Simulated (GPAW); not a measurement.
**Core-hole calculation of the Rh L₃ edge in CaRhO3 (Cmcm)**

Aim: the near-edge shape at the Rh L₃ edge of CaRhO3 (Cmcm), and what the core hole does to it.

Calculated with GPAW 26.7.0; X-ray absorption from dipole matrix elements to empty bands, plane-wave PAW LDA.

## (1) Set-up

The structure is orthorhombic, space group Cmcm (No. 63). Conventional cell: a = 3.113 Å, b = 9.802 Å, c = 7.298 Å, α = 90.00°, β = 90.00°, γ = 90.00°. Rh has 6 O at 1.97 to 2.03 Å nearest. Ca has 8 O at 2.31 to 2.51 Å nearest. O has 2 Rh at 2.03 Å and 3 Ca at 2.44 to 2.51 Å nearest. Nearest to O lie 2 Rh at 1.97 Å and 2 Ca at 2.31 Å. Farther neighbours and most contacts between anions are not listed.

Structure file:

```
Rh Ca O
1.0
     1.55657   -4.90096    0.00000
     1.55657    4.90096    0.00000
     0.00000    0.00000    7.29759
Rh Ca O
2 2 6
Direct
  0.00000 0.00000 0.50000
  0.00000 0.00000 0.00000
  0.25016 0.74984 0.25000
  0.74984 0.25016 0.75000
  0.62659 0.37341 0.44780
  0.37341 0.62659 0.55220
  0.62659 0.37341 0.05220
  0.37341 0.62659 0.94780
  0.92449 0.07551 0.25000
  0.07551 0.92449 0.75000
```

## (2) The field without a hole

A plain self-consistent run shows whether there is a gap, which decides the set-up of the core-hole run.

The input, scf.py:

```python
import numpy as np
from ase import Atoms
from ase.parallel import parprint, paropen
from gpaw import GPAW, PW, FermiDirac, Mixer, MixerDif, setup_paths
from gpaw.test import gen
setup_paths.insert(0, '.')
gen('Rh', name='nch2p', xcname='LDA', corehole=(2, 1, 0), write_xml=True)
from gpaw.mpi import world
world.barrier()

atoms = Atoms('Rh2Ca2O6',
    cell=[[1.55657091, -4.90096094, 0],
     [1.55657091, 4.90096094, 0],
     [0, 0, 7.29758608]],
    scaled_positions=[[0, 0, 0.5],
     [0, 0, 0],
     [0.25016297, 0.74983703, 0.25],
     [0.74983703, 0.25016297, 0.75],
     [0.62658867, 0.37341133, 0.44780441],
     [0.37341133, 0.62658867, 0.55219559],
     [0.62658867, 0.37341133, 0.05219559],
     [0.37341133, 0.62658867, 0.94780441],
     [0.92449105, 0.07550895, 0.25],
     [0.07550895, 0.92449105, 0.75]],
    pbc=True)
atoms.calc = calc = GPAW(legacy_gpaw=True, mode=PW(500), xc='LDA', setups={0: 'nch2p'},
    kpts={'size': (8, 8, 4), 'gamma': True}, occupations=FermiDirac(0.05),
    charge=0, mixer=Mixer(0.1, 5, 50), maxiter=150,
    convergence={'density': 0.0001}, txt='scf.txt')
energy = atoms.get_potential_energy() + calc.get_reference_energy()
ef = calc.get_fermi_level()
out = dict(energy=energy, fermi=ef, forces=atoms.get_forces().tolist())
parprint(f'all-electron energy {energy:.4f} eV, Fermi level {ef:.4f} eV')
ev = np.array([[calc.get_eigenvalues(k, s) for k in range(len(calc.get_ibz_k_points()))] for s in range(calc.get_number_of_spins())])
out['homo'], out['lumo'], out['counts'] = ev[ev < ef].max(), ev[ev > ef].min(), sorted(set((ev < ef).sum((0, 2)).tolist()))
out['filled'] = (ev[:, 0] < ef).sum(1).tolist()
import json
with paropen('out.json', 'w') as f:
    json.dump(out, f)
```

The run is started by

```console
$ OMP_NUM_THREADS=1 mpirun -n 4 gpaw python scf.py
```

Numbers of over 12 decimals in the logs are rounded to 6 here.

Log:

```text
Input parameters:
  convergence: {density: 0.0001}
  kpts: {gamma: True,
         size: (8, 8, 4)}
  maxiter: 150
  mixer: {backend: pulay,
          beta: 0.1,
          method: separate,
          nmaxold: 5,
          weight: 50}
  mode: {ecut: 500.0,
         name: pw}
  occupations: {fixmagmom: False,
                name: fermi-dirac,
                width: 0.05}
  setups: {0: nch2p}

Initialize ...

[... PAW data sets ...]

Reference energy: -309118.534586  # eV

Spin-paired calculation

[... convergence settings ...]
Symmetries present (total): 4
  [... symmetry matrices ...]

256 k-points: 8 x 8 x 4 Monkhorst-Pack grid + [1/16,1/16,1/8]
78 k-points in the irreducible part of the Brillouin zone
       k-points in crystal coordinates                weights
   0:     0.00000000    0.00000000    0.00000000          1/256
   1:     0.00000000    0.00000000    0.25000000          2/256
   2:     0.00000000    0.00000000    0.50000000          1/256
   3:     0.12500000   -0.12500000   -0.25000000          2/256
   4:     0.12500000   -0.12500000    0.00000000          2/256
   5:     0.12500000   -0.12500000    0.25000000          2/256
   6:     0.12500000   -0.12500000    0.50000000          2/256
   7:     0.12500000    0.00000000   -0.25000000          4/256
   8:     0.12500000    0.00000000    0.00000000          4/256
   9:     0.12500000    0.00000000    0.25000000          4/256
          ...
  77:     0.50000000    0.50000000    0.50000000          1/256

Wave functions: Plane wave expansion
  Cutoff energy: 500.000 eV
  Number of coefficients (min, max): 2806, 2860
  Pulay-stress correction: 0.000000 eV/Ang^3 (de/decut=0.000000)
  Using FFTW library
  Wavefunction extrapolation:
    Improved wavefunction reuse through dual PAW basis

Occupation numbers: Fermi-Dirac:
  width: 0.0500  # eV

Eigensolver
   Davidson(niter=2)

Densities:
  Coarse grid: 27*27*40 grid
  Fine grid: 54*54*80 grid
  Total Charge: 0.000000

Density mixing:
  Method: separate
  Backend: pulay
  Linear mixing parameter: 0.1
  old densities: 5
  Width of damping distribution: 1.1
  Damping of long wavelength oscillations: 50

[... Hamiltonian set-up ...]
Number of atoms: 10
Number of atomic orbitals: 58
Number of bands in calculation: 56
Number of valence electrons: 86
Bands to converge: occupied

... initialized

Initializing position-dependent things.

Density initialized from atomic densities
Creating initial wave functions:
  56 bands from LCAO basis set

                 O
               O

               O
          RhCa
                Ca
             O

          RO O

Atomic positions and initial magnetic moments

Positions:
   0 Rh     0.000000    0.000000    3.648793    ( 0.0000,  0.0000,  0.0000)
   1 Rh     0.000000    0.000000    0.000000    ( 0.0000,  0.0000,  0.0000)
   2 Ca     1.556571    2.448883    1.824397    ( 0.0000,  0.0000,  0.0000)
   3 Ca     1.556571   -2.448883    5.473190    ( 0.0000,  0.0000,  0.0000)
   4 O      1.556571   -1.240812    3.267891    ( 0.0000,  0.0000,  0.0000)
   5 O      1.556571    1.240812    4.029695    ( 0.0000,  0.0000,  0.0000)
   6 O      1.556571   -1.240812    0.380902    ( 0.0000,  0.0000,  0.0000)
   7 O      1.556571    1.240812    6.916684    ( 0.0000,  0.0000,  0.0000)
   8 O      1.556571   -4.160828    1.824397    ( 0.0000,  0.0000,  0.0000)
   9 O      1.556571    4.160828    5.473190    ( 0.0000,  0.0000,  0.0000)

Unit cell:
           periodic     x           y           z      points  spacing
  1. axis:    yes    1.556571   -4.900961    0.000000    27     0.1099
  2. axis:    yes    1.556571    4.900961    0.000000    27     0.1099
  3. axis:    yes    0.000000    0.000000    7.297586    40     0.1824

  Lengths:   5.142211   5.142211   7.297586
  Angles:   90.000000  90.000000 144.759758

Effective grid spacing dv^(1/3) = 0.1563

iter:   1   -86.368354
iter:   2   -77.864726   -0.74  -1.06
iter:   3   -73.840080   -0.67  -1.23
iter:   4   -73.670871   -2.26  -1.54
iter:   5   -73.610496   -2.60  -1.53
iter:   6   -73.310937   -2.31  -1.66
iter:   7   -73.304481   -3.34  -2.49
iter:   8   -73.303353c  -4.13  -2.69
iter:   9   -73.305024c  -4.42  -2.81
iter:  10   -73.302510c  -4.69  -2.77
iter:  11   -73.302404c  -5.51  -3.20
iter:  12   -73.302351c  -6.14  -3.30
iter:  13   -73.302253c  -5.60  -3.38
iter:  14   -73.302191c  -6.22  -3.50
iter:  15   -73.302209c  -6.57  -3.69
iter:  16   -73.302215c  -7.13  -4.33c
iter:  17   -73.302211c  -7.92c -4.55c

Converged after 17 iterations.

Dipole moment: (0.000000, -0.000000, -0.000000) |e|*Ang

Energy contributions relative to reference atoms: (reference = -309118.534586)

Kinetic:        +20.084648
Potential:      -21.034959
External:        +0.000000
XC:             -70.448779
Entropy (-ST):   -0.085351
Local:           -1.860445
SIC:             +0.000000
--------------------------
Free energy:    -73.344887
Extrapolated:   -73.302211

Showing only first 2 kpts
 Kpt  Band  Eigenvalues  Occupancy
  0    41      6.64060    1.95757
  0    42      6.78573    1.43370
  0    43      7.06221    0.01989
  0    44      8.92211    0.00000

  1    41      6.80723    1.24440
  1    42      6.83832    0.93868
  1    43      6.86603    0.67386
  1    44      8.97678    0.00000

Fermi level: 6.83218

No gap
No difference between direct/indirect transitions

Forces in eV/Ang:
  0 Rh    0.00000    0.00000    0.00000
  1 Rh    0.00000    0.00000    0.00000
  2 Ca    0.00000    0.00340   -0.00029
  3 Ca    0.00000   -0.00340    0.00029
  4 O     0.00000    0.15936    0.14102
  5 O     0.00000   -0.15936   -0.14102
  6 O     0.00000    0.15951   -0.14131
  7 O     0.00000   -0.15951    0.14131
  8 O     0.00000   -0.20094   -0.00031
  9 O     0.00000    0.20094    0.00031
Scalar-relativistic atomic LDA calculation for Rh (Rhodium, Z=45)
Core hole in 2p state (2p occupation: 6.0)
750 radial gridpoints.
|------------------------------------------------|
|------------------------------------------------|
[... the atom generator's iteration count ...]

Energy contributions:
-------------------------
Kinetic:    +4943.601068
XC:          -133.806820
Potential:  -9587.541699
-------------------------
Total:      -4777.747452

state      eigenvalue         ekin         rmax
-----------------------------------------------
1s^2.0 :  -844.799541  1071.642816        0.021
2s^2.0 :  -122.540305   219.243051        0.120
2p^6.0 :  -109.972650   210.247043        0.096
3s^2.0 :   -21.878604    59.694416        0.352
3p^6.0 :   -17.734596    55.436348        0.345
3d^10.0:   -11.061686    49.656667        0.291
4s^2.0 :    -3.031369    14.629350        0.880
4p^6.0 :    -1.857314    12.004495        0.942
4d^8.0 :    -0.225910     6.142971        1.148
5s^1.0 :    -0.168376     1.344051        2.632
5p^0.0 :    -0.035593     0.523604        3.767
-----------------------------------------------
(units: Bohr and Hartree)

Generating PAW setup
Kinetic energy of the core from tauc = 4931.106195907298
Cutoffs:
rc(s)=2.400
rc(p)=2.610
rc(d)=2.350
rc(vbar)=2.390
rc(comp)=2.290
rc(nct)=2.610

Kinetic energy of the core states: 4821.086280
Charge: 0.0
Core electrons: 30.0
Valence electrons: 15.0
Pseudo-core charge: 0.089799
Shape function alpha=1.907
Pseudo-electron charge 5.883407
state    eigenvalue         norm
--------------------------------
5s(1) :    -0.168376     1.017377
*s    :     0.831624
4p(6) :    -1.857314     0.120652
5p(0) :    -0.035593     0.998302
4d(8) :    -0.225910     0.506540
*d    :     0.774090
--------------------------------

Diagonalizing with gridspacing h=0.050

state   all-electron     PAW
-------------------------------
5s:      -0.168376    -0.168508
4p:      -1.857314    -1.857524
4d:      -0.225910    -0.226752
*f:                    0.069742
-------------------------------
all-electron energy -309191.8368 eV, Fermi level 6.8322 eV
```

Run time: 100 s. Hardware: 4 MPI ranks of Arm Neoverse V2, shared host; peak memory 0.32 GiB; 6.6 min of CPU time.

The mesh shows no gap, so the system is treated as a metal and the core electron is put at the Fermi level (neutral cell).

## (3) Spectrum without a core hole, Rh atom 1

This cheap baseline ignores the attraction of the hole: it shows the absorber's empty states as they are in the ground state. The data set with a hole of occupation 0 only carries the core orbital.

The absorber has 2 O at 1.97 Å and 4 O at 2.03 Å (octahedral, site symmetry 2/m).

The input, xas.py:

```python
import numpy as np
from ase import Atoms
from ase.parallel import parprint, paropen
from gpaw import GPAW, PW, FermiDirac, Mixer, MixerDif, setup_paths
from gpaw.test import gen
setup_paths.insert(0, '.')
gen('Rh', name='nch2p', xcname='LDA', corehole=(2, 1, 0), write_xml=True)
from gpaw.mpi import world
world.barrier()

atoms = Atoms('Rh2Ca2O6',
    cell=[[1.55657091, -4.90096094, 0],
     [1.55657091, 4.90096094, 0],
     [0, 0, 7.29758608]],
    scaled_positions=[[0, 0, 0.5],
     [0, 0, 0],
     [0.25016297, 0.74983703, 0.25],
     [0.74983703, 0.25016297, 0.75],
     [0.62658867, 0.37341133, 0.44780441],
     [0.37341133, 0.62658867, 0.55219559],
     [0.62658867, 0.37341133, 0.05219559],
     [0.37341133, 0.62658867, 0.94780441],
     [0.92449105, 0.07550895, 0.25],
     [0.07550895, 0.92449105, 0.75]],
    pbc=True)
atoms.calc = calc = GPAW(legacy_gpaw=True, mode=PW(500), xc='LDA', setups={0: 'nch2p'},
    kpts={'size': (11, 11, 5), 'gamma': True}, occupations=FermiDirac(0.1),
    charge=0, mixer=Mixer(0.1, 5, 50), maxiter=150,
    convergence={'density': 0.0001}, txt='scf.txt')
energy = atoms.get_potential_energy() + calc.get_reference_energy()
ef = calc.get_fermi_level()
out = dict(energy=energy, fermi=ef, forces=atoms.get_forces().tolist())
parprint(f'all-electron energy {energy:.4f} eV, Fermi level {ef:.4f} eV')
ev = np.array([[calc.get_eigenvalues(k, s) for k in range(len(calc.get_ibz_k_points()))] for s in range(calc.get_number_of_spins())])
out['homo'], out['lumo'], out['counts'] = ev[ev < ef].max(), ev[ev > ef].min(), sorted(set((ev < ef).sum((0, 2)).tolist()))
out['filled'] = (ev[:, 0] < ef).sum(1).tolist()

from ase.units import Ha
from gpaw.xas import dipole_matrix_elements
nb = int(calc.get_number_of_electrons() / 2) + 79
top, nb = nb, nb + 8 + nb // 12
nscf = calc.fixed_density(kpts={'size': (9, 9, 4), 'gamma': True}, nbands=nb,
    convergence={'bands': top, 'eigenstates': 1e-5}, maxiter=60, txt='nscf.txt')
cell = atoms.cell.array
ops = [cell.T @ U.T @ np.linalg.inv(cell.T) for U in nscf.wfs.kd.symmetry.op_scc]
E = np.arange(-25, 34, 0.1)
fwhm = np.interp(E, [4, 25], [2.13, 3.5])
Y, X, zero, highest = 0, 0, 1e9, 1e9
for spin in range(nscf.get_number_of_spins()):
    wfs = nscf.wfs
    A = dipole_matrix_elements(wfs.setups[0])
    eps = np.zeros((wfs.kd.nibzkpts, nb))
    d = np.zeros((3, A.shape[1], wfs.kd.nibzkpts, nb), complex)
    for kpt in wfs.kpt_u:
        if kpt.s == spin and 0 in kpt.P_ani:
            eps[kpt.k] = kpt.eps_n * Ha
            d[:, :, kpt.k] = (kpt.weight * wfs.nspins / 2) ** 0.5 * np.inner(A, kpt.P_ani[0])
    world.sum(eps)
    world.sum(d)
    T = np.einsum('amkn,bmkn->abkn', d, d.conj()).real
    T = sum(np.einsum('ai,ijkn,bj->abkn', R, T, R) for R in ops) / len(ops)
    empty = eps > ef
    zero, highest = min(zero, eps[empty].min()), min(highest, eps[:, top - 1].min())
    lines = [(eps, T, empty)] if spin == 0 else lines + [(eps, T, empty)]
for eps, T, empty in lines:
    f = np.einsum('aakn->akn', T).reshape(3, -1)
    x = eps.ravel() - zero
    w = np.interp(x, E, fwhm) / 2.35482
    g = np.exp(-0.5 * ((E[:, None] - x) / w) ** 2) / (w * (2 * np.pi) ** 0.5)
    Y = Y + (f * empty.ravel()) @ g.T
    X = X + (f * ~empty.ravel()) @ g.T
out.update(E=E.round(2).tolist(), xas=Y.tolist(), xes=X.tolist(), zero=zero, valid=highest - zero, nk=len(eps), nb=nb)
for i in range(0, len(E), 10):
    parprint(f'{E[i]:7.2f}', *(f'{v:10.3e}' for v in Y[:, i]))
import json
with paropen('out.json', 'w') as f:
    json.dump(out, f)
```

The run is started by

```console
$ OMP_NUM_THREADS=1 mpirun -n 4 gpaw python xas.py
```

Log:

```text
Input parameters:
  convergence: {density: 0.0001}
  kpts: {gamma: True,
         size: (11, 11, 5)}
  maxiter: 150
  mixer: {backend: pulay,
          beta: 0.1,
          method: separate,
          nmaxold: 5,
          weight: 50}
  mode: {ecut: 500.0,
         name: pw}
  occupations: {fixmagmom: False,
                name: fermi-dirac,
                width: 0.1}
  setups: {0: nch2p}

Initialize ...

[...]
*d    :     0.774090
--------------------------------

Diagonalizing with gridspacing h=0.050

state   all-electron     PAW
-------------------------------
5s:      -0.168376    -0.168508
4p:      -1.857314    -1.857524
4d:      -0.225910    -0.226752
*f:                    0.069742
-------------------------------
all-electron energy -309191.8690 eV, Fermi level 6.8444 eV
[...]
32.00  4.210e-06  3.800e-06  3.835e-06
  33.00  3.951e-06  3.789e-06  3.843e-06
[key lines of the parts left out:]
Converged after 17 iterations.
Dipole moment: (0.000000, -0.000000, -0.000000) |e|*Ang
Free energy:    -73.454524
Fermi level: 6.84439
```

It took 6.4 min on 4 MPI ranks; peak memory 0.75 GiB.

The Rh L₃ spectrum, Rh atom 1, no core hole (energy from the lowest empty level; intensity scaled to a mean of 1 over the first 20 eV; polarised curves are means over the symmetry-equivalent atoms):

```
E (eV)  isotropic  ε ∥ x  ε ∥ y  ε ∥ z
  -2.0       0.09   0.10   0.04   0.12
  -1.5       0.27   0.32   0.13   0.37
  -1.0       0.61   0.73   0.29   0.83
  -0.5       1.08   1.29   0.54   1.42
   0.0       1.55   1.85   0.87   1.92
   0.5       2.04   2.42   1.46   2.23
   1.0       2.78   3.26   2.47   2.62
   1.5       3.86   4.43   3.81   3.33
   2.0       4.80   5.37   4.86   4.15
   2.5       4.95   5.35   4.94   4.56
   3.0       4.23   4.32   4.06   4.30
   3.5       3.01   2.84   2.73   3.45
   4.0       1.81   1.56   1.54   2.34
   4.5       0.97   0.78   0.78   1.35
   5.0       0.49   0.40   0.40   0.69
   5.5       0.33   0.28   0.29   0.41
   6.0       0.31   0.27   0.32   0.35
   6.5       0.34   0.30   0.37   0.36
   7.0       0.35   0.30   0.39   0.36
   7.5       0.32   0.28   0.36   0.32
   8.0       0.25   0.23   0.29   0.24
   8.5       0.19   0.17   0.22   0.18
   9.0       0.14   0.13   0.18   0.13
   9.5       0.12   0.10   0.16   0.11
  10.0       0.12   0.09   0.16   0.11
  10.5       0.14   0.10   0.18   0.12
  11.0       0.16   0.11   0.22   0.15
  11.5       0.20   0.14   0.27   0.18
  12.0       0.25   0.18   0.33   0.23
  12.5       0.30   0.24   0.40   0.27
  13.0       0.37   0.30   0.47   0.33
  13.5       0.43   0.37   0.53   0.38
  14.0       0.48   0.44   0.57   0.44
  14.5       0.52   0.50   0.59   0.48
  15.0       0.54   0.53   0.58   0.52
  15.5       0.54   0.55   0.55   0.53
  16.0       0.52   0.54   0.51   0.52
  16.5       0.49   0.51   0.46   0.50
  17.0       0.46   0.48   0.42   0.48
  17.5       0.43   0.44   0.39   0.47
  18.0       0.42   0.42   0.38   0.46
  18.5       0.42   0.41   0.38   0.47
  19.0       0.43   0.42   0.39   0.48
  19.5       0.45   0.43   0.42   0.50
  20.0       0.47   0.45   0.45   0.51
  20.5       0.49   0.47   0.49   0.51
  21.0       0.51   0.49   0.53   0.51
  21.5       0.52   0.50   0.56   0.50
  22.0       0.52   0.50   0.58   0.48
  22.5       0.52   0.50   0.58   0.46
  23.0       0.51   0.50   0.58   0.45
  23.5       0.51   0.50   0.58   0.45
  24.0       0.51   0.50   0.58   0.46
  24.5       0.53   0.52   0.58   0.49
  25.0       0.55   0.54   0.59   0.53
  25.5       0.58   0.57   0.60   0.57
  26.0       0.62   0.62   0.61   0.62
  26.5       0.65   0.67   0.62   0.66
  27.0       0.68   0.71   0.62   0.70
  27.5       0.69   0.74   0.62   0.71
  28.0       0.69   0.75   0.61   0.71
  28.5       0.68   0.74   0.60   0.69
  29.0       0.65   0.72   0.58   0.65
  29.5       0.61   0.68   0.56   0.60
  30.0       0.57   0.63   0.53   0.55
  30.5       0.53   0.58   0.50   0.51
  31.0       0.50   0.54   0.48   0.48
  31.5       0.48   0.51   0.46   0.46
  32.0       0.46   0.49   0.44   0.45
```

Main maxima below 30 eV (height): 2.4 eV (5.01), 15.2 eV (0.54) and 27.8 eV (0.69). At an L edge the dipole rule selects empty d (and weakly s) states on the absorber, and the strong line at the onset measures the empty part of its d band.

The same matrix elements for filled bands give the Rh L₃ emission of Rh atom 1 (ground-state approximation; energy from the lowest empty level, largest value 1):

```
E (eV)  emission
-24.00      0.00
-23.25      0.00
-22.50      0.00
-21.75      0.00
-21.00      0.00
-20.25      0.00
-19.50      0.00
-18.75      0.01
-18.00      0.01
-17.25      0.02
-16.50      0.01
-15.75      0.00
-15.00      0.00
-14.25      0.00
-13.50      0.00
-12.75      0.00
-12.00      0.00
-11.25      0.00
-10.50      0.00
 -9.75      0.00
 -9.00      0.01
 -8.25      0.04
 -7.50      0.15
 -6.75      0.35
 -6.00      0.53
 -5.25      0.57
 -4.50      0.50
 -3.75      0.40
 -3.00      0.36
 -2.25      0.49
 -1.50      0.80
 -0.75      1.00
  0.00      0.76
  0.75      0.34
  1.50      0.09
  2.25      0.01
  3.00      0.00
```

Emission maxima: -5.4 eV (0.58) and -0.8 eV (1.00).

(Continued in part 2 of 3.)

[Banner, clock and machine lines of the logs are left out without a mark of their own.]

[Logs are printed without paths, hosts, clocks, repeated set-up lines and the standing remarks that a program may print on its own settings, such as how far it seeks lower states.]

[Hosts, paths, dates, database ids (printed as entryN), source tags and the programs' standing remarks are cut or masked in the printed files.]

[Lists of maxima count a maximum above −3 eV only where it reaches 4 % of the highest in the window and stands out from its surroundings by 2 % of it (1.5 % where it reaches 55 %); shoulders and weaker maxima are passed over, and of the rest the first, up to two pre-edge ones and the few strongest are named.]
